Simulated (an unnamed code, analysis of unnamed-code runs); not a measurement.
# Cr_Al in AlN (P6_3mc), charge 0

Wanted: the geometry of Cr_Al at charge 0 in AlN (P6_3mc), and the states that it brings. We take a cell of 72 host atoms with 1 Al taken out and 1 Cr put in.

Calculated with the unnamed code; plane-wave PAW DFT, PBE; relaxation and single points of a defect supercell.

## (1) The starting structure

The cell holds 72 atoms: 35 Al, 36 N and 1 Cr. Cell: a = 9.391 Å, b = 9.391 Å, c = 10.036 Å, α = 90.0°, β = 90.0°, γ = 120.0°. It derives from AlN (space group P6_3mc). Nearest the centre at fractional (0.444, 0.556, 0.499): Cr34 at 0.00 Å, N12 at 1.90 Å, N44 at 1.90 Å, N36 at 1.90 Å, N39 at 1.91 Å, Al9 at 3.09 Å, Al13 at 3.09 Å, Al41 at 3.09 Å.

As a file:

```xyz
72
Lattice="9.3907 0.0000 0.0000 -4.6953 8.1326 0.0000 0.0000 0.0000 10.0360" Properties=species:S:1:pos:R:3 pbc="T T T"
Al    1.5651    0.9036    2.4951
Al    0.0000    1.8072    5.0040
N     0.0000    1.8072    1.9007
N     1.5651    0.9036    4.4097
Al    1.5651    0.9036    7.5130
Al    0.0000    1.8072   10.0220
N     0.0000    1.8072    6.9187
N     1.5651    0.9036    9.4277
Al    0.0000    3.6145    2.4951
Al   -1.5651    4.5181    5.0040
N    -1.5651    4.5181    1.9007
N     0.0000    3.6145    4.4097
Al    0.0000    3.6145    7.5130
Al   -1.5651    4.5181   10.0220
N    -1.5651    4.5181    6.9187
N     0.0000    3.6145    9.4277
Al   -1.5651    6.3253    2.4951
Al   -3.1302    7.2289    5.0040
N    -3.1302    7.2289    1.9007
N    -1.5651    6.3253    4.4097
Al   -1.5651    6.3253    7.5130
Al   -3.1302    7.2289   10.0220
N    -3.1302    7.2289    6.9187
N    -1.5651    6.3253    9.4277
Al    4.6953    0.9036    2.4951
Al    3.1302    1.8072    5.0040
N     3.1302    1.8072    1.9007
N     4.6953    0.9036    4.4097
Al    4.6953    0.9036    7.5130
Al    3.1302    1.8072   10.0220
N     3.1302    1.8072    6.9187
N     4.6953    0.9036    9.4277
Al    3.1302    3.6145    2.4951
Cr    1.5651    4.5181    5.0040
N     1.5651    4.5181    1.9007
N     3.1302    3.6145    4.4097
Al    3.1302    3.6145    7.5130
Al    1.5651    4.5181   10.0220
N     1.5651    4.5181    6.9187
N     3.1302    3.6145    9.4277
Al    1.5651    6.3253    2.4951
Al    0.0000    7.2289    5.0040
N     0.0000    7.2289    1.9007
N     1.5651    6.3253    4.4097
Al    1.5651    6.3253    7.5130
Al    0.0000    7.2289   10.0220
N     0.0000    7.2289    6.9187
N     1.5651    6.3253    9.4277
Al    7.8256    0.9036    2.4951
Al    6.2605    1.8072    5.0040
N     6.2605    1.8072    1.9007
N     7.8256    0.9036    4.4097
Al    7.8256    0.9036    7.5130
Al    6.2605    1.8072   10.0220
N     6.2605    1.8072    6.9187
N     7.8256    0.9036    9.4277
Al    6.2605    3.6145    2.4951
Al    4.6953    4.5181    5.0040
N     4.6953    4.5181    1.9007
N     6.2605    3.6145    4.4097
Al    6.2605    3.6145    7.5130
Al    4.6953    4.5181   10.0220
N     4.6953    4.5181    6.9187
N     6.2605    3.6145    9.4277
Al    4.6953    6.3253    2.4951
Al    3.1302    7.2289    5.0040
N     3.1302    7.2289    1.9007
N     4.6953    6.3253    4.4097
Al    4.6953    6.3253    7.5130
Al    3.1302    7.2289   10.0220
N     3.1302    7.2289    6.9187
N     4.6953    6.3253    9.4277
```

Screening for the image-charge correction: ε∞ = (4.48, 4.48, 4.70), ε0 = (8.29, 8.29, 9.84), from a response run on this crystal (DFPT, PBE) at that run's own cell.

The cell's shortest repeat is 9.4 Å.

Spin is on, and the cell's moment is fixed at 3 μB.

## (2) Relaxation, PBE

Each atom starts 0.05 Å or so off its site in a random direction: a symmetric start keeps its symmetry, and would miss off-centre moves and Jahn–Teller distortions. Forces are taken at the zone centre alone. The moment is locked at 3 μB to get this spin state; other moments, where tried, are runs of their own.

File q0_M3.relax_smeared/input.yaml:

```yaml
crystal:
  lattice:
    - [9.39067863, 0.0, 0.0]
    - [-4.69533932, 8.13256626, 0.0]
    - [0.0, 0.0, 10.03596083]
  atoms:
    - { symbol: Al, position: [0.22222222, 0.11111111, 0.24861122] }
    - { symbol: Al, position: [0.11111111, 0.22222222, 0.49861122] }
    - { symbol: "N", position: [0.11111111, 0.22222222, 0.18938878] }
    - { symbol: "N", position: [0.22222222, 0.11111111, 0.43938878] }
    - { symbol: Al, position: [0.22222222, 0.11111111, 0.74861122] }
    - { symbol: Al, position: [0.11111111, 0.22222222, 0.99861122] }
    - { symbol: "N", position: [0.11111111, 0.22222222, 0.68938878] }
    - { symbol: "N", position: [0.22222222, 0.11111111, 0.93938878] }
    - { symbol: Al, position: [0.22222222, 0.44444444, 0.24861122] }
    - { symbol: Al, position: [0.11111111, 0.55555556, 0.49861122] }
    - { symbol: "N", position: [0.11111111, 0.55555556, 0.18938878] }
    - { symbol: "N", position: [0.22222222, 0.44444444, 0.43938878] }
    - { symbol: Al, position: [0.22222222, 0.44444444, 0.74861122] }
    - { symbol: Al, position: [0.11111111, 0.55555556, 0.99861122] }
    - { symbol: "N", position: [0.11111111, 0.55555556, 0.68938878] }
    - { symbol: "N", position: [0.22222222, 0.44444444, 0.93938878] }
    - { symbol: Al, position: [0.22222222, 0.77777778, 0.24861122] }
    - { symbol: Al, position: [0.11111111, 0.88888889, 0.49861122] }
    - { symbol: "N", position: [0.11111111, 0.88888889, 0.18938878] }
    - { symbol: "N", position: [0.22222222, 0.77777778, 0.43938878] }
    - { symbol: Al, position: [0.22222222, 0.77777778, 0.74861122] }
    - { symbol: Al, position: [0.11111111, 0.88888889, 0.99861122] }
    - { symbol: "N", position: [0.11111111, 0.88888889, 0.68938878] }
    - { symbol: "N", position: [0.22222222, 0.77777778, 0.93938878] }
    - { symbol: Al, position: [0.55555556, 0.11111111, 0.24861122] }
    - { symbol: Al, position: [0.44444444, 0.22222222, 0.49861122] }
    - { symbol: "N", position: [0.44444444, 0.22222222, 0.18938878] }
    - { symbol: "N", position: [0.55555556, 0.11111111, 0.43938878] }
    - { symbol: Al, position: [0.55555556, 0.11111111, 0.74861122] }
    - { symbol: Al, position: [0.44444444, 0.22222222, 0.99861122] }
    - { symbol: "N", position: [0.44444444, 0.22222222, 0.68938878] }
    - { symbol: "N", position: [0.55555556, 0.11111111, 0.93938878] }
    - { symbol: Al, position: [0.55555556, 0.44444444, 0.24861122] }
    - { symbol: Cr, position: [0.44444444, 0.55555556, 0.49861122], spin: 3.0 }
    - { symbol: "N", position: [0.44444444, 0.55555556, 0.18938878] }
    - { symbol: "N", position: [0.55555556, 0.44444444, 0.43938878] }
    - { symbol: Al, position: [0.55555556, 0.44444444, 0.74861122] }
    - { symbol: Al, position: [0.44444444, 0.55555556, 0.99861122] }
    - { symbol: "N", position: [0.44444444, 0.55555556, 0.68938878] }
    - { symbol: "N", position: [0.55555556, 0.44444444, 0.93938878] }
    - { symbol: Al, position: [0.55555556, 0.77777778, 0.24861122] }
    - { symbol: Al, position: [0.44444444, 0.88888889, 0.49861122] }
    - { symbol: "N", position: [0.44444444, 0.88888889, 0.18938878] }
    - { symbol: "N", position: [0.55555556, 0.77777778, 0.43938878] }
    - { symbol: Al, position: [0.55555556, 0.77777778, 0.74861122] }
    - { symbol: Al, position: [0.44444444, 0.88888889, 0.99861122] }
    - { symbol: "N", position: [0.44444444, 0.88888889, 0.68938878] }
    - { symbol: "N", position: [0.55555556, 0.77777778, 0.93938878] }
    - { symbol: Al, position: [0.88888889, 0.11111111, 0.24861122] }
    - { symbol: Al, position: [0.77777778, 0.22222222, 0.49861122] }
    - { symbol: "N", position: [0.77777778, 0.22222222, 0.18938878] }
    - { symbol: "N", position: [0.88888889, 0.11111111, 0.43938878] }
    - { symbol: Al, position: [0.88888889, 0.11111111, 0.74861122] }
    - { symbol: Al, position: [0.77777778, 0.22222222, 0.99861122] }
    - { symbol: "N", position: [0.77777778, 0.22222222, 0.68938878] }
    - { symbol: "N", position: [0.88888889, 0.11111111, 0.93938878] }
    - { symbol: Al, position: [0.88888889, 0.44444444, 0.24861122] }
    - { symbol: Al, position: [0.77777778, 0.55555556, 0.49861122] }
    - { symbol: "N", position: [0.77777778, 0.55555556, 0.18938878] }
    - { symbol: "N", position: [0.88888889, 0.44444444, 0.43938878] }
    - { symbol: Al, position: [0.88888889, 0.44444444, 0.74861122] }
    - { symbol: Al, position: [0.77777778, 0.55555556, 0.99861122] }
    - { symbol: "N", position: [0.77777778, 0.55555556, 0.68938878] }
    - { symbol: "N", position: [0.88888889, 0.44444444, 0.93938878] }
    - { symbol: Al, position: [0.88888889, 0.77777778, 0.24861122] }
    - { symbol: Al, position: [0.77777778, 0.88888889, 0.49861122] }
    - { symbol: "N", position: [0.77777778, 0.88888889, 0.18938878] }
    - { symbol: "N", position: [0.88888889, 0.77777778, 0.43938878] }
    - { symbol: Al, position: [0.88888889, 0.77777778, 0.74861122] }
    - { symbol: Al, position: [0.77777778, 0.88888889, 0.99861122] }
    - { symbol: "N", position: [0.77777778, 0.88888889, 0.68938878] }
    - { symbol: "N", position: [0.88888889, 0.77777778, 0.93938878] }
  host:
    repeats: [3, 3, 2]
    atoms:
      - { symbol: Al, position: [0.66666667, 0.33333333, 0.49722245] }
      - { symbol: Al, position: [0.33333333, 0.66666667, 0.99722245] }
      - { symbol: "N", position: [0.33333333, 0.66666667, 0.37877755] }
      - { symbol: "N", position: [0.66666667, 0.33333333, 0.87877755] }
basis:
  ecutwfc: 420
  xc_grid: 2
hamiltonian:
  xc: pbe
kpoints:
  mp_grid: { grid: [1, 1, 1] }
magnetization:
  spin_polarized: true
  initial_magnetization: 3
  spin_locking: { lock_magnetization: hard }
scf:
  occupations: { method: fermi_dirac, width: 0.01 }
  max_iter: 60
output:
  forces: true
  charged_corrections:
    epsilon: [4.48, 4.48, 4.7]
    static_epsilon: [8.29, 8.29, 9.84]
    defect_position: [0.444444, 0.555556, 0.4985]
relax:
  f_tol: 0.01
  max_steps: 80
  random_displacement: { amplitude: 0.05, seed: 7 }
checkpoint:
  write: "../q0_M3.relax_smeared.run"
  compress: false
  write_wavefunctions: true
  write_every: 100000
```

On the command line:

```bash
$ dft run input.yaml --threads 4 --pin off --max-ram 7536MiB --backend cpu --events-out ev --progress --plain --runs-dir out
```

Numbers of over 12 decimals in the logs are rounded to 6 here.

Output:

```text
[... repeated set-up lines and file paths are left out, and long positions are rounded to six places ...]
Engine: dft, x86_64-unknown-linux-gnu
Pseudopotentials: kind: paw
Pseudopotential: Al, paw, valence charge 3, recommended cutoff 420 eV (normal), Al.paw
Pseudopotential: N, paw, valence charge 5, recommended cutoff 420 eV (normal), N.paw
Pseudopotential: Cr, paw, valence charge 14, recommended cutoff 420 eV (normal), Cr.paw
Functional definition: PBE
  parameter kappa = 0.804
  parameter beta = 0.066725
  exchange = pbe_x(kappa = kappa, mu = beta*pi^2/3)
  correlation = pbe_c(beta = beta)
Crystal: 72 atoms, lattice volume = 766.450 Å³
Basis set: ecut = 420 eV, 14913 PW (Γ), exchange–correlation on 128×128×144 points (8 copies of the dense FFT grid, shifted against one another)
Bands: 223, of which v1, the nominal top of the filled ones, is band 150 counted from 1 (149 counted from 0)
Symmetry: 1 space group operations
k-points: 1
Non-local potential: Al, projectors of the file, l = 0: 2, l = 1: 2, l = 2: 1
Non-local potential: N, projectors of the file, l = 0: 2, l = 1: 2, l = 2: 1
Non-local potential: Cr, projectors of the file, l = 0: 3, l = 1: 2, l = 2: 3, l = 3: 1
PAW form: soft (Blöchl's): semilocal exchange-correlation on the pseudo side does not see the compensation charge
PAW one-centre angular grid: Al, 110 points (default); XC on 64 Gauss nodes
PAW one-centre angular grid: N, 110 points (default); XC on 64 Gauss nodes
PAW one-centre angular grid: Cr, 590 points (default); XC on 64 Gauss nodes
Initial density: superposition of atomic densities (chi_scale 0.1, normalization cell, long waves kept (reshape's long-wave potential 0.31 eV rms))
Starting moments: Σ|m| = 3 μB on 1 of 72 sites
Initial wavefunctions: pseudopotential atomic-orbital guess
Functional: x = pbe(κ = 0.804, μ = 0.219515), c = pbe(β = 0.066725)
SCF iter   1: F=—  HF=-36156.632708 eV  |F-HF|=—  |Δ(HF+E_count)|=         —  Δρ=6.88e-2 (↑6.88e-2 ↓6.80e-2)  dr2=1.76e2  dr2_m=3.01e-1  M=3.000 μB ∫|m|=3.133 μB  β_m=0.30  ethr=3.10e-3  ⟨swp⟩=6.0  Hψ=1942  notcnv=0  defer=14
preconditioner: auto → Resta (q_TF=auto, 2.332 Å⁻¹)  ε∞=3.8  [insulator: Δε(μ)=0.027 eV  Ē_g=13.733 eV  σ=0.010 eV  W_gap=0.58  n_scr=162 (ndim 8)  ℏωp=22.9 eV  f_vac=0.000  D(μ)=32.93/eV (n_scr^D=290)  ε∞_Penn≈3.8]
spin=Collinear: Resta preconditioning applied to the charge; magnetization (m = ρ↑ − ρ↓) channel mixes plain (no charge-response kernel on spin).
SCF iter   2: F=—  HF=-36116.325371 eV  |F-HF|=—  |Δ(HF+E_count)|=    4.03e1  Δρ=3.35e-2 (↑3.35e-2 ↓3.29e-2)  dr2=4.28e1  dr2_m=1.33e-1  M=3.000 μB ∫|m|=3.166 μB  β_m=0.43  ethr=3.10e-3  ⟨swp⟩=2.0  Hψ=817  notcnv=0  defer=135
SCF iter   3: F=—  HF=-36105.135770 eV  |F-HF|=—  |Δ(HF+E_count)|=    1.12e1  Δρ=1.42e-2 (↑1.42e-2 ↓1.40e-2)  dr2=3.49e0  dr2_m=2.29e-2  M=3.000 μB ∫|m|=3.210 μB  β_m=0.70  ethr=3.10e-3  ⟨swp⟩=2.0  Hψ=743  notcnv=0  defer=135
SCF iter   4: F=—  HF=-36104.858582 eV  |F-HF|=—  |Δ(HF+E_count)|=   2.77e-1  Δρ=1.85e-3 (↑1.85e-3 ↓1.75e-3)  dr2=8.67e-2  dr2_m=3.12e-4  M=3.000 μB ∫|m|=3.219 μB  β_m=0.68  ethr=1.17e-3  ⟨swp⟩=2.0  Hψ=529  notcnv=0  defer=135
SCF iter   5: F=—  HF=-36105.005764 eV  |F-HF|=—  |Δ(HF+E_count)|=         —  Δρ=8.63e-3 (↑8.63e-3 ↓8.63e-4)  dr2=2.30e-1  dr2_m=1.39e-1  M=3.000 μB ∫|m|=3.202 μB  β_m=1.00  ethr=2.90e-5  ⟨swp⟩=3.0  Hψ=763  notcnv=0  defer=135  κ⁻¹=1.7e-4(r=3)
SCF iter   6: F=—  HF=-36104.889389 eV  |F-HF|=—  |Δ(HF+E_count)|=   1.16e-1  Δρ=2.41e-3 (↑2.41e-3 ↓1.38e-3)  dr2=6.34e-2  dr2_m=7.27e-3  M=3.000 μB ∫|m|=3.210 μB  β_m=0.68  ethr=1.67e-5  ⟨swp⟩=3.5  Hψ=803  notcnv=0  defer=135
SCF iter   7: F=—  HF=-36104.882463 eV  |F-HF|=—  |Δ(HF+E_count)|=   6.93e-3  Δρ=9.29e-4 (↑9.29e-4 ↓7.77e-4)  dr2=2.35e-2  dr2_m=2.38e-4  M=3.000 μB ∫|m|=3.218 μB  β_m=0.61  ethr=1.67e-5  ⟨swp⟩=2.5  Hψ=761  notcnv=0  defer=135
SCF iter   8: F=—  HF=-36105.085393 eV  |F-HF|=—  |Δ(HF+E_count)|=         —  Δρ=1.01e-2 (↑1.01e-2 ↓7.88e-4)  dr2=2.96e-1  dr2_m=1.90e-1  M=3.000 μB ∫|m|=3.192 μB  β_m=1.00  ethr=7.87e-6  ⟨swp⟩=2.0  Hψ=708  notcnv=0  defer=135  κ⁻¹=1.5e-4(r=4)
SCF iter   9: F=—  HF=-36104.881905 eV  |F-HF|=—  |Δ(HF+E_count)|=   2.03e-1  Δρ=1.56e-3 (↑1.56e-3 ↓8.60e-4)  dr2=2.48e-2  dr2_m=3.22e-3  M=3.000 μB ∫|m|=3.213 μB  β_m=0.61  ethr=1.67e-5  ⟨swp⟩=3.5  Hψ=775  notcnv=0  defer=135
SCF iter  10: F=—  HF=-36104.878229 eV  |F-HF|=—  |Δ(HF+E_count)|=   3.68e-3  Δρ=5.81e-4 (↑5.81e-4 ↓3.20e-4)  dr2=2.82e-3  dr2_m=6.00e-4  M=3.000 μB ∫|m|=3.213 μB  β_m=0.70  ethr=8.28e-6  ⟨swp⟩=2.0  Hψ=757  notcnv=0  defer=135
SCF iter  11: F=—  HF=-36104.879054 eV  |F-HF|=—  |Δ(HF+E_count)|=   8.25e-4  Δρ=2.99e-4 (↑2.99e-4 ↓1.89e-4)  dr2=1.20e-3  dr2_m=1.21e-4  M=3.000 μB ∫|m|=3.215 μB  β_m=0.70  ethr=9.43e-7  ⟨swp⟩=2.0  Hψ=753  notcnv=0  defer=135
SCF iter  12: F=—  HF=-36104.879063 eV  |F-HF|=—  |Δ(HF+E_count)|=   9.36e-6  Δρ=1.26e-4 (↑1.26e-4 ↓5.22e-5)  dr2=8.92e-5  dr2_m=3.02e-5  M=3.000 μB ∫|m|=3.216 μB  β_m=0.74  ethr=4.02e-7  ⟨swp⟩=2.0  Hψ=750  notcnv=0  defer=135
[...]
relax step   1: F+E_penalty+E_count = -36104.88141622 eV  Δ(F+E_penalty+E_count) = +0.000e0 eV  max|allowed force component| = 1.875e0 eV/Å  Δτ_max = 0.0000 Å  (43 SCF iters, dr2 threshold 2.50e-6 eV, accepted)
[...]
relax step   2: F+E_penalty+E_count = -36106.22360950 eV  Δ(F+E_penalty+E_count) = -1.342e0 eV  max|allowed force component| = 9.103e-1 eV/Å  Δτ_max = 0.0700 Å  (8 SCF iters, dr2 threshold 1.00e-4 eV, accepted)
relax step   3: F+E_penalty+E_count = -36106.77556029 eV  Δ(F+E_penalty+E_count) = -5.520e-1 eV  max|allowed force component| = 2.077e-1 eV/Å  Δτ_max = 0.0559 Å  (7 SCF iters, dr2 threshold 5.18e-5 eV, accepted)
relax step   4: F+E_penalty+E_count = -36106.75796544 eV  Δ(F+E_penalty+E_count) = +1.759e-2 eV  max|allowed force component| = 4.291e-1 eV/Å  Δτ_max = 0.0544 Å  (6 SCF iters, dr2 threshold 2.70e-6 eV, rejected (line search))
relax step   5: F+E_penalty+E_count = -36106.78589693 eV  Δ(F+E_penalty+E_count) = -1.034e-2 eV  max|allowed force component| = 2.368e-2 eV/Å  Δτ_max = 0.0102 Å  (10 SCF iters, accepted)
relax step   6: F+E_penalty+E_count = -36106.78622038 eV  Δ(F+E_penalty+E_count) = -3.234e-4 eV  max|allowed force component| = 1.025e-2 eV/Å  Δτ_max = 0.0018 Å  (8 SCF iters, accepted)
relax step   7: F+E_penalty+E_count = -36106.78625286 eV  Δ(F+E_penalty+E_count) = -3.248e-5 eV  max|allowed force component| = 7.143e-3 eV/Å  Δτ_max = 0.0010 Å  (7 SCF iters, accepted)
relax step   8: F+E_penalty+E_count = -36106.78627571 eV  Δ(F+E_penalty+E_count) = -2.285e-5 eV  max|allowed force component| = 7.049e-3 eV/Å  Δτ_max = 0.0011 Å  (7 SCF iters, accepted)
relax step   9: F+E_penalty+E_count = -36106.78630942 eV  Δ(F+E_penalty+E_count) = -3.372e-5 eV  max|allowed force component| = 6.093e-3 eV/Å  Δτ_max = 0.0023 Å  (8 SCF iters, accepted)
[...]
relax step  10: F+E_penalty+E_count = -36106.78634596 eV  Δ(F+E_penalty+E_count) = -3.653e-5 eV  max|allowed force component| = 8.439e-3 eV/Å  Δτ_max = 0.0039 Å  (8 SCF iters, accepted)
NSCF: frozen V_eff on 1 k-points
the band table was solved once a step of the walk had ended and its energy, with any forces and stress, was formed, with the checks that follow a solve (2201 applications of the Hamiltonian). They found nothing against the state; [...]
SCF converged after 8 iterations
Stability checked in part: among states of this total moment the steps that led to this state did not find it unstable. No probe was made; neither looks for a lower state of another moment (fixed_total_moment; see scf.lower_state_search)
Magnetization: 3.0000 μB (151.0000 up, 148.0000 down)
Absolute magnetization: 3.2593 μB (∫|ρ↑−ρ↓|, with the PAW one-centre terms)
Spin contamination: 0.0358 ħ² per cell (⟨S²⟩ above its minimum at these occupations)
Per-site moments (μB) at R_I (Å): [(9.765000661735426e-5, 0.783589), (0.0029263, 0.769955), (0.000731691, 0.781215), [... 69 left out ...]
Free energy (F): -36106.786346 eV
Harris-Foulkes:  -36106.786346 eV  (|F-HF|=3.24e-8)
Internal energy: -36106.786346 eV  (E = F + TS)
E sigma→0 (E₀):  -36106.786346 eV
Entropy (-TS):   -0.000000 eV (-0.000 meV/atom)
Fermi energy:    9.833626 (↑ 9.833626, ↓ 9.013829) eV
--- Per-component energies (eV) ---
  E_band       = 251.011342
  E_kinetic    = 6041.591654
  E_local      = -10742.033554  (includes V_loc(G=0)·N_el)
  E_nonlocal   = 2058.023049
  E_hartree    = 3994.428604
  E_xc         = -3756.655580
  E_vxc        = -4023.654331  (∫ρ·V_xc dr)
  E_paw        = -22151.876725  (= ΣΔE_a)
  E_vpaw       = -1071.777397  (= ΣTr[D̂ρ^β])
  E_aug_tail   = 0.003969  (compensation charges beyond the density's cutoff)
  E_ewald      = -11550.267762
  E_smearing   = -0.000000  (= −TS)
  E_closure    = 0.000000  (closes the sum)
  Σ components = -36106.786346   (vs F -36106.786346, Δ=0.00e0)
--- Forces (eV/Å), atoms counted from 1 ---
  atom   1  Al    -0.00062523    -0.00060371    -0.00219522
  atom   2  Al     0.00193910     0.00035601     0.00066649
  [... 6 atoms left out ...]
  atom   9  Al     0.00106026     0.00005539    -0.00090397
  [... 2 atoms left out ...]
  atom  12  N     -0.00087072     0.00291407    -0.00186600
  atom  13  Al    -0.00018633     0.00087938     0.00111344
  [... 19 atoms left out ...]
  atom  33  Al    -0.00040935     0.00067284     0.00397866
  atom  34  Cr    -0.00312478     0.00464565    -0.00397871
  [... 1 atom left out ...]
  atom  36  N      0.00090805     0.00169835    -0.00050024
  [... 2 atoms left out ...]
  atom  39  N      0.00176621     0.00008840     0.00706752
  [... 1 atom left out ...]
  atom  41  Al    -0.00035977    -0.00046876    -0.00353807
  [... 2 atoms left out ...]
  atom  44  N      0.00007744    -0.00843885     0.00228824
  atom  45  Al     0.00125836     0.00021008    -0.00148086
  [... 27 atoms left out ...]
  max |Σ_I F_I| component: 2.62e-4 eV/Å
--- Band table (eV) ---
  k-point 0 ↑: bands = ["-63.7766", "-35.2973", "-35.0836", "-35.0769", [... 215 left out ...] "17.3404", "17.3613", "17.3744", "17.5833"]
  k-point 0 ↓: bands = ["-61.0546", "-32.8688", "-32.3377", "-32.2592", [... 215 left out ...] "17.3612", "17.3743", "17.3897", "17.6093"]
--- Relaxed structure (10 steps of the walk, 9 accepted, 0 SCFs on fresh bases) ---
  F+E_penalty+E_count = -36106.78634596 eV   max|allowed force component| = 8.439e-3 eV/Å
  atoms:
    - { symbol: Al, position: [0.222316, 0.110304, 0.248182] }
    - { symbol: Al, position: [0.109839, 0.219079, 0.499670] }
    [... 6 atoms left out ...]
    - { symbol: Al, position: [0.219691, 0.441970, 0.247706] }
    [... 2 atoms left out ...]
    - { symbol: N, position: [0.210841, 0.435594, 0.438334] }
    - { symbol: Al, position: [0.221104, 0.443110, 0.748236] }
    [... 19 atoms left out ...]
    - { symbol: Al, position: [0.556263, 0.443312, 0.246561] }
    - { symbol: Cr, position: [0.443630, 0.556343, 0.493340] }
    [... 1 atom left out ...]
    - { symbol: N, position: [0.558445, 0.440878, 0.437342] }
    [... 2 atoms left out ...]
    - { symbol: N, position: [0.443698, 0.556171, 0.691004] }
    [... 1 atom left out ...]
    - { symbol: Al, position: [0.557710, 0.780091, 0.247759] }
    [... 2 atoms left out ...]
    - { symbol: N, position: [0.564109, 0.789280, 0.438365] }
    - { symbol: Al, position: [0.556605, 0.778702, 0.748287] }
    [... 27 atoms left out ...]
```

It took 48 s on 4 threads of AMD EPYC 9R45, shared host; peak memory 1.5 GiB.

(Continued in part 2 of 2.)

[Logs are printed without paths, hosts, clocks, repeated set-up lines and the standing remarks that a program may print on its own settings, such as how far it seeks lower states.]

[Hosts, paths, dates, database ids (printed as entryN), source tags and the programs' standing remarks are cut or masked in the printed files.]

[A defect's name tells the site on which it was built; relaxed atoms can leave that site.]

[For some hosts the program warned that the k-mesh of the response run may be too coarse for force constants and the static dielectric constant; such warnings are not shown here.]
